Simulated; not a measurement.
**Formation energy and levels of the substitutional impurity F_O in Al2O3 (R-3c)**

Wanted: the transition levels of a substitutional impurity in Al2O3 (R-3c), from a cell of 80 host atoms with 1 O taken out and 1 F put in.

Program: an electronic-structure code. Level of theory: place-levels on PBEsol runs: charge-transition levels and formation energies with image-charge correction and potential alignment at the atomic sites. Results are calculated unless marked as measured.

The experiments to compare with:

For Al2O3, alpha (corundum) (high-purity reference sample), “Multi-petahertz electron interference in Cr:Al2O3 solid-state material” (2018, pmc:5906618) quotes earlier work: band gap (optical band gap of host from absorption) 8.7 eV [literature value quoted for a high-purity sample; optical absorption edge, temperature …].

## (1) Set-up

The cell holds 80 atoms: 32 Al, 47 O and 1 F. Its edges and angles: a = 10.280 Å, b = 10.280 Å, c = 10.280 Å, α = 55.3°, β = 55.3°, γ = 55.3°. It derives from Al2O3 (space group R-3c). Nearest the centre at fractional (0.625, 0.278, 0.472): F49 at 0.00 Å, Al2 at 1.86 Å, Al41 at 1.86 Å, Al53 at 1.97 Å, Al54 at 1.97 Å, O16 at 2.53 Å, O80 at 2.53 Å, O18 at 2.62 Å.

Structure file:

```xyz
80
Lattice="4.7739 2.7562 8.6765 -4.7739 2.7562 8.6765 0.0000 -5.5124 8.6765" Properties=species:S:1:pos:R:3 pbc="T T T"
Al    0.0000    0.0000    8.4326
Al    0.0000    0.0000   11.0896
Al    0.0000    0.0000    1.9252
Al    0.0000    0.0000    4.5822
O     0.9268   -1.3781    5.4228
O     1.6569    0.1136    7.5920
O    -1.6569   -0.1136    5.4228
O     0.7301    1.4917    5.4228
O    -0.7301   -1.4917    7.5920
O    -0.9268    1.3781    7.5920
Al    0.0000   -2.7562   12.7708
Al    0.0000   -2.7562   15.4279
Al    0.0000   -2.7562    6.2634
Al    0.0000   -2.7562    8.9205
O     0.9268   -4.1343    9.7611
O     1.6569   -2.6426   11.9302
O    -1.6569   -2.8698    9.7611
O     0.7301   -1.2645    9.7611
O    -0.7301   -4.2479   11.9302
O    -0.9268   -1.3781   11.9302
Al   -2.3869    1.3781   12.7708
Al   -2.3869    1.3781   15.4279
Al   -2.3869    1.3781    6.2634
Al   -2.3869    1.3781    8.9205
O    -1.4601    0.0000    9.7611
O    -0.7301    1.4917   11.9302
O    -4.0438    1.2645    9.7611
O    -1.6569    2.8698    9.7611
O    -3.1170   -0.1136   11.9302
O    -3.3137    2.7562   11.9302
Al   -2.3869   -1.3781   17.1091
Al   -2.3869   -1.3781   19.7662
Al   -2.3869   -1.3781   10.6017
Al   -2.3869   -1.3781   13.2588
O    -1.4601   -2.7562   14.0994
O    -0.7301   -1.2645   16.2685
O    -4.0438   -1.4917   14.0994
O    -1.6569    0.1136   14.0994
O    -3.1170   -2.8698   16.2685
O    -3.3137    0.0000   16.2685
Al    2.3869    1.3781   12.7708
Al    2.3869    1.3781   15.4279
Al    2.3869    1.3781    6.2634
Al    2.3869    1.3781    8.9205
O     3.3137    0.0000    9.7611
O     4.0438    1.4917   11.9302
O     0.7301    1.2645    9.7611
O     3.1170    2.8698    9.7611
F     1.6569   -0.1136   11.9302
O     1.4601    2.7562   11.9302
Al    2.3869   -1.3781   17.1091
Al    2.3869   -1.3781   19.7662
Al    2.3869   -1.3781   10.6017
Al    2.3869   -1.3781   13.2588
O     3.3137   -2.7562   14.0994
O     4.0438   -1.2645   16.2685
O     0.7301   -1.4917   14.0994
O     3.1170    0.1136   14.0994
O     1.6569   -2.8698   16.2685
O     1.4601    0.0000   16.2685
Al    0.0000    2.7562   17.1091
Al    0.0000    2.7562   19.7662
Al    0.0000    2.7562   10.6017
Al    0.0000    2.7562   13.2588
O     0.9268    1.3781   14.0994
O     1.6569    2.8698   16.2685
O    -1.6569    2.6426   14.0994
O     0.7301    4.2479   14.0994
O    -0.7301    1.2645   16.2685
O    -0.9268    4.1343   16.2685
Al    0.0000    0.0000   21.4474
Al    0.0000    0.0000   24.1045
Al    0.0000    0.0000   14.9400
Al    0.0000    0.0000   17.5970
O     0.9268   -1.3781   18.4376
O     1.6569    0.1136   20.6068
O    -1.6569   -0.1136   18.4376
O     0.7301    1.4917   18.4376
O    -0.7301   -1.4917   20.6068
O    -0.9268    1.3781   20.6068
```

The host's dielectric constants go in as inputs: (3.30, 3.30, 3.26) for the electrons alone, (9.72, 9.72, 11.81) with the ions, computed on the host (DFPT, PBEsol).

The cell's shortest repeat is 9.5 Å.

## (2) Charge states

A transition level is the Fermi level at which two charge states cost the same, so each charge needs its own total energy, at its own relaxed structure.

The atoms start from small random displacements, which break the site symmetry. Forces are taken at one point at (¼, ¼, ¼). The cell holds 1 electron fewer than the neutral one, with a uniform background that keeps it neutral on the whole.

One of the inputs; charge, spin and start change from state to state.

The input, qp1.relax/input.yaml:

```yaml
crystal:
  lattice:
    - [2.38693371, 1.37809682, 4.33826903]
    - [-2.38693371, 1.37809682, 4.33826903]
    - [0.0, -2.75619364, 4.33826903]
  atoms:
    - { symbol: Al, position: [0.64792089, 0.64792089, 0.64792089] }
    - { symbol: Al, position: [0.85207911, 0.85207911, 0.85207911] }
    - { symbol: Al, position: [0.14792089, 0.14792089, 0.14792089] }
    - { symbol: Al, position: [0.35207911, 0.35207911, 0.35207911] }
    - { symbol: O, position: [0.44414023, 0.05585977, 0.75] }
    - { symbol: O, position: [0.94414023, 0.25, 0.55585977] }
    - { symbol: O, position: [0.05585977, 0.75, 0.44414023] }
    - { symbol: O, position: [0.75, 0.44414023, 0.05585977] }
    - { symbol: O, position: [0.25, 0.55585977, 0.94414023] }
    - { symbol: O, position: [0.55585977, 0.94414023, 0.25] }
  supercell: [2, 2, 2]
  defects: [{ substitution: { at: 48, symbol: F } }]
total_charge: 1
basis:
  ecutwfc: 420
  xc_grid: 2
hamiltonian:
  xc: pbesol
kpoints:
  mp_grid: { grid: [1, 1, 1], shift: [0.25, 0.25, 0.25] }
scf:
  occupations: { method: fixed }
  max_iter: 60
output:
  forces: true
  charged_corrections: { epsilon: [3.3, 3.3, 3.26], static_epsilon: [9.72, 9.72, 11.81] }
relax:
  f_tol: 0.01
  max_steps: 80
  random_displacement: { seed: 927 }
checkpoint:
  write: "../qp1.relax.run"
  compress: false
  write_wavefunctions: true
  write_every: 100000
```

The run is started by

```
$ dft run input.yaml --threads 2 --pin off --max-ram 3768MiB --backend cpu --events-out ev --progress --plain --runs-dir out
```

The run of this state that the levels use, under PBEsol:

The input, qp1.point/input.yaml:

```yaml
crystal:
  checkpoint: "../qp1.relax.run"
  host: checkpoint
total_charge: 1
basis:
  ecutwfc: 420
  xc_grid: 2
hamiltonian:
  xc: pbesol
kpoints:
  mp_grid: { grid: [1, 1, 1], shift: [0.25, 0.25, 0.25] }
scf:
  occupations: { method: fixed }
  max_iter: 60
output:
  forces: true
  eigenvalues: true
  charged_corrections:
    epsilon: [3.3, 3.3, 3.26]
    static_epsilon: [9.72, 9.72, 11.81]
    defect_position: [0.625, 0.278073, 0.471927]
  eigenstates: { localisation: true }
  populations: true
  band_densities: [{ bands: [v1, v1] }, { bands: [c1, c1] }]
  write_density: true
  write_potential: true
  volumetric_format: npy
checkpoint:
  read: "../qp1.relax.run"
  write: "../qp1.point.run"
  compress: false
  write_wavefunctions: false
  write_every: 100000
```

Relaxations under PBEsol at one point at (¼, ¼, ¼); times on 2 threads of Arm Neoverse V2, shared host:

```
charge  moment (μB)  occupations    outcome  steps  largest displacement against the far atoms (Å)     time
     0            1        fixed  converged      6                                            0.14  2.6 min
    +1            0        fixed  converged      5                                            0.14     68 s
```

Single points under PBEsol at one point at (¼, ¼, ¼); times on 2 threads of Arm Neoverse V2, shared host:

```
charge  moment (μB)  occupations    outcome  time
     0            1        fixed  converged  45 s
    +1            0        fixed  converged  16 s
```

Distances (Å) from F49 to the nearest atoms after relaxation with PBEsol:

```
charge  moment (μB)       1.       2.       3.       4.      5.      6.
     0            1  Al 1.94  Al 1.94  Al 2.19  Al 2.19  O 2.59  O 2.59
    +1            0  Al 1.95  Al 1.95  Al 2.18  Al 2.18  O 2.58  O 2.58
```

## (3) place-levels, PBEsol

A charged cell interacts with its images and the background, and its potential has another zero than the host's. place-levels removes the first by a point-charge model, screened by the static dielectric constant since the ions have relaxed around the charge, and the second by comparing potentials at atoms far from the defect.

The host is a run of the defect-free crystal in the same cutoffs, grids and k-points, so that basis and sampling errors cancel in part in the differences. The host is run in a cell of 10 atoms on a matching mesh. Its band edges are searched through the zone by a band path, so the gap is smaller than, or equal to, that on the mesh. Chemical potentials are energies per atom of O (O2 molecule) and F (F2 molecule), run with the same functional and cutoff.

The input, levels.point.yaml:

```yaml
host:
  run: host.point.run
states: [q0_M1.point.run, qp1.point.run]
geometry_from:
  q0_M1.point.run: q0_M1.relax.run
  qp1.point.run: qp1.relax.run
  host.point.run: host.relax.run
chemical_potentials:
  O:
    energy: -558.282649
    dataset: "<sha256 of the dataset>"
  F:
    energy: -797.642924
    dataset: <sha256 of the dataset>
```

The run is started by

```
$ dft place-levels levels.point.yaml -- --threads 2 --pin off --max-ram 3768MiB
```

Numbers of over 12 decimals in the logs are rounded to 6 here.

Log:

```text
(+1/0) 5.945 eV above the valence edge, 0.083 eV under the conduction edge
formation energy of charge +1: -2.222 eV with the Fermi level at the valence edge
formation energy of charge 0: +3.723 eV with the Fermi level at the valence edge
  edges by pbesol, gap 6.028 eV; the host is sampled to repeats of 9.55 Å
  the defect's cells are sampled to repeats of 9.55 Å, like sampling
  charge +1: -44079.5950 eV with its correction of +0.221 eV, at epsilon [9.72, 9.72, 11.81], aligned at sites: -0.0065 eV, mean over 29 atomic sites at or beyond 4.77 Å from the host's site at [0.6250, 0.2779, 0.4721] by the defect at [0.6250, 0.2781, [...]
  charge 0: +0.000 eV for its dipole among its images, +0.000 omitted
  of states[1] (qp1.point.run): how wide its charge is, is not read beside other atoms or cores, and a band state would take no correction. [...]
  of states[0] (q0_M1.point.run): stability_check_not_made
```

It took 0.13 s on 2 threads of Arm Neoverse V2, shared host.

Under PBEsol the gap is 6.03 eV, (+1/0) 5.95 eV.

Levels between the charges placed, in eV above the valence top:

```
        gap (eV)  (+1/0)
PBEsol      6.03    5.95
```

Corrections by state:

```
charge  moment (μB)  image terms and alignment (eV)  band filling (eV)                                ε used  over the lowest of its charge, as the program ranks them, band filling apart (eV)
    +1          0.0                           0.221                  -  principal values (9.72, 9.72, 11.81)                                                                              0.000
     0          1.0                           0.000                  -                                     -                                                                              0.000
```

From the program's caveats on the states, each cut to its opening words:

- charge +1: how wide its charge is, is not read beside other atoms or cores, and a band state would take no correction
- charge 0 (1 μB): flagged: stability check not made

The host's formation energy from the elements is -3.094 eV per atom; it sets how far the chemical potentials can move.

Limit set by the element alone; other compounds of these elements are not counted. Chemical potentials from the elements' reference states: Al 0.00 eV, O -5.16 eV, F 0.00 eV. Formation energy by charge state (Al-rich; gap 6.03 eV):

```
charge  at valence top (eV)  at conduction bottom (eV)  correction included (eV)
    +1                -7.38                      -1.35                      0.22
     0                -1.43                      -1.43                      0.00
```

(Fermi level (eV), lowest formation energy (eV)): (0.00, -7.38), (0.55, -6.83), (1.10, -6.28), (1.64, -5.74), (2.19, -5.19), (2.74, -4.64), (3.29, -4.09), (3.84, -3.54), (4.39, -2.99), (4.93, -2.45), (5.48, -1.90), (6.03, -1.43)

Limit set by the element alone; other compounds of these elements are not counted. Chemical potentials from the elements' reference states: O 0.00 eV, Al -7.73 eV, F 0.00 eV. Formation energies (O-rich), with the Fermi level at the valence top and at the conduction bottom (gap 6.03 eV):

```
charge  at valence top (eV)  at conduction bottom (eV)  correction included (eV)
    +1                -2.22                       3.81                      0.22
     0                 3.72                       3.72                      0.00
```

```
Fermi level (eV)  lowest formation energy (eV)
            0.00                         -2.22
            0.55                         -1.67
            1.10                         -1.13
            1.64                         -0.58
            2.19                         -0.03
            2.74                          0.52
            3.29                          1.07
            3.84                          1.62
            4.39                          2.16
            4.93                          2.71
            5.48                          3.26
            6.03                          3.72
```

## (4) place-levels, r2SCAN

r2SCAN on the same structure is run to see how far the result rests on the functional, though not on the errors that semilocal functionals share.

qp1.r2scan/input.yaml, as its differences from qp1.point/input.yaml of step 2:

```diff
@@ -5,6 +5,6 @@
 basis:
-  ecutwfc: 420
+  ecutwfc: 500
   xc_grid: 2
 hamiltonian:
-  xc: pbesol
+  xc: r2scan
 kpoints:
@@ -12,3 +12,3 @@
 scf:
-  occupations: { method: fixed }
+  occupations: { method: fermi_dirac, width: 0.01 }
   max_iter: 60
@@ -28,4 +28,3 @@
 checkpoint:
-  read: "../qp1.relax.run"
-  write: "../qp1.point.run"
+  write: "../qp1.r2scan.run"
   compress: false
```

Elapsed: 48 s, on 2 threads; peak memory 1.7 GiB; 94 s of CPU time.

The input, levels.r2scan.yaml:

```yaml
host:
  run: host.r2scan.run
states: [q0_M1.r2scan.run, qp1.r2scan.run]
geometry_from:
  q0_M1.r2scan.run: q0_M1.relax.run
  qp1.r2scan.run: qp1.relax.run
  host.r2scan.run: host.relax.run
chemical_potentials:
  O:
    energy: -565.983079
    dataset: "<sha256 of the dataset>"
  F:
    energy: -806.855705
    dataset: <sha256 of the dataset>
```

The run is started by

```
$ dft place-levels levels.r2scan.yaml -- --threads 2 --pin off --max-ram 3768MiB
```

Log:

```text
(+1/0) 6.926 eV above the valence edge, 0.098 eV under the conduction edge
formation energy of charge +1: -2.628 eV with the Fermi level at the valence edge
formation energy of charge 0: +4.298 eV with the Fermi level at the valence edge
  edges by r2scan of host.levels_from (<dir>), its mesh sampled to repeats of 9.55 Å (the valence edge +0.063 eV and the conduction edge -0.287 eV from those of the host's own run), gap 7.025 eV; the host is sampled to repeats of 9.55 Å
[... the lines on each state left out ...]
```

The job ended after 7.4 s (2 threads).

Under r2SCAN the gap is 7.02 eV, (+1/0) 6.93 eV; the stage before (PBEsol) gave a gap of 6.03 eV and levels within 0.98 eV of these.

## (5) Another choice

In this try the input is made faulty on purpose, to show what that does.

A choice is tested by changing it alone.

levels.try0.yaml is levels.point.yaml with these lines changed:

```diff
+epsilon: 1.0001
+static_epsilon: 1.0001
```

The run is started by

```
$ dft place-levels levels.try0.yaml -- --threads 2 --pin off --max-ram 3768MiB
```

Log:

```text
(+1/0) 4.526 eV above the valence edge, 1.501 eV under the conduction edge
formation energy of charge +1: -0.803 eV with the Fermi level at the valence edge
formation energy of charge 0: +3.723 eV with the Fermi level at the valence edge
  edges by pbesol, gap 6.028 eV; the host is sampled to repeats of 9.55 Å
[... the lines on each state left out ...]
```

Run time: 0.12 s. Hardware: 2 threads of Arm Neoverse V2, shared host.

The change: no screening of the image charge.

Levels in eV above the valence top; the changed ones are not the defect's:

```
           gap (eV)  (+1/0)
  changed      6.03    4.53
as set up      6.03    5.95
```

The largest shift is 1.42 eV.

## (6) A changed set-up

In this try the input is made faulty on purpose, to show what that does.

A choice is tested by changing it alone.

levels.try1.yaml is levels.point.yaml with these lines changed:

```diff
+epsilon: [3.3, 3.3, 3.26]
+static_epsilon: [3.3, 3.3, 3.26]
```

The run is started by

```
$ dft place-levels levels.try1.yaml -- --threads 2 --pin off --max-ram 3768MiB
```

Log:

```text
(+1/0) 5.621 eV above the valence edge, 0.407 eV under the conduction edge
formation energy of charge +1: -1.898 eV with the Fermi level at the valence edge
formation energy of charge 0: +3.723 eV with the Fermi level at the valence edge
  edges by pbesol, gap 6.028 eV; the host is sampled to repeats of 9.55 Å
[... the lines on each state left out ...]
```

Wall time 0.12 s (2 threads of Arm Neoverse V2, shared host).

The change: the electronic dielectric constant for relaxed ions.

Levels in eV above the valence top; the changed ones are not the defect's:

```
           gap (eV)  (+1/0)
  changed      6.03    5.62
as set up      6.03    5.95
```

The largest shift is 0.32 eV.

## (7) The ladder

Levels between neighbouring charges, in eV above each run's own valence top:

```
                                        gap (eV)  (+1/0)  CPU time a state at this stage (restarts are quicker than cold starts)
                     PBEsol, (¼, ¼, ¼)      6.03    5.95                                                                    60 s
r2SCAN on PBEsol structures, (¼, ¼, ¼)      7.02    6.93                                                                 3.2 min
```

## (8) Summary of results

```yaml
gap_of_the_host: 6.03 eV (PBEsol)
level_plus_1_over_0: 5.95 eV above the valence top
lowest_of_the_charges_placed_just_above_the_valence_top_0p02_ev: +1
lowest_of_the_charges_placed_just_below_the_conduction_bottom_0p02_ev: 0
lowest_formation_energy_at_mid_gap_of_the_charges_run_al_rich: -4.36 eV
lowest_formation_energy_at_mid_gap_of_the_charges_run_o_rich: 0.79 eV
```

**Reading.** Of the charges placed (0 and +1), the lowest changes at 5.95 eV (+1/0) above the valence top, in a gap of 6.03 eV. (+1/0) lies nearer to a band edge than the share of the finite-size correction in it (0.22 eV), and that correction holds for a localised charge alone. (+1/0) lies 0.08 eV from a band edge, less than the doubt on such levels. Charges above +1 and below 0 were not placed, so these runs say nothing of levels that involve them. States placed: +1 at 0 μB; 0 at 1 μB. Other spin states or structures, where not listed, weren't placed. F is taken at its element; compounds, which aren't counted here, bound the chemical potentials and would shift these formation energies. The lowest formation energy (Al-rich) is negative across the gap, so the defect would form by itself: these chemical potentials lie beyond what competing compounds allow, or the host is unstable against it. Keep in mind: one k-point off the zone centre stands for the whole zone; PBEsol makes the gap too small and tends to spread out bound carriers; where a gas molecule sets a chemical potential or the host's formation energy, its binding is uncorrected.

Calculation against experiment:

| quantity | measured | PBEsol | r2SCAN |
| --- | --- | --- | --- |
| band gap (least gap of the host; the measured gap is an optical one, which needn't be the least gap) (eV) | 8.7 | 6.03 (-2.67 eV) | 7.02 (-1.68 eV) |

Measured values from pmc:5906618 (2018).

**Verdict.** For the band gap, of the levels listed nearest comes r2SCAN (-1.68 eV, a clear miss) and farthest PBEsol (-2.67 eV, a clear miss). Local and semilocal functionals usually give gaps below the measured ones. An optical gap can lie under the band gap by the exciton's binding. Zero-point and thermal motion shift the measured gap.

[Logs are printed without paths, hosts, clocks, repeated set-up lines and the standing remarks that a program may print on its own settings, such as how far it seeks lower states.]

[Hosts, paths, dates, database ids (printed as entryN), source tags and the programs' standing remarks are cut or masked in the printed files.]

[Where a table of states has a column of steps, it counts the stored structures, which are thinned; the runs took as many ionic steps or more.]

[A defect's name tells the site on which it was built; relaxed atoms can leave that site.]

[For some hosts the program warned that the k-mesh of the response run may be too coarse for force constants and the static dielectric constant; such warnings are not shown here.]
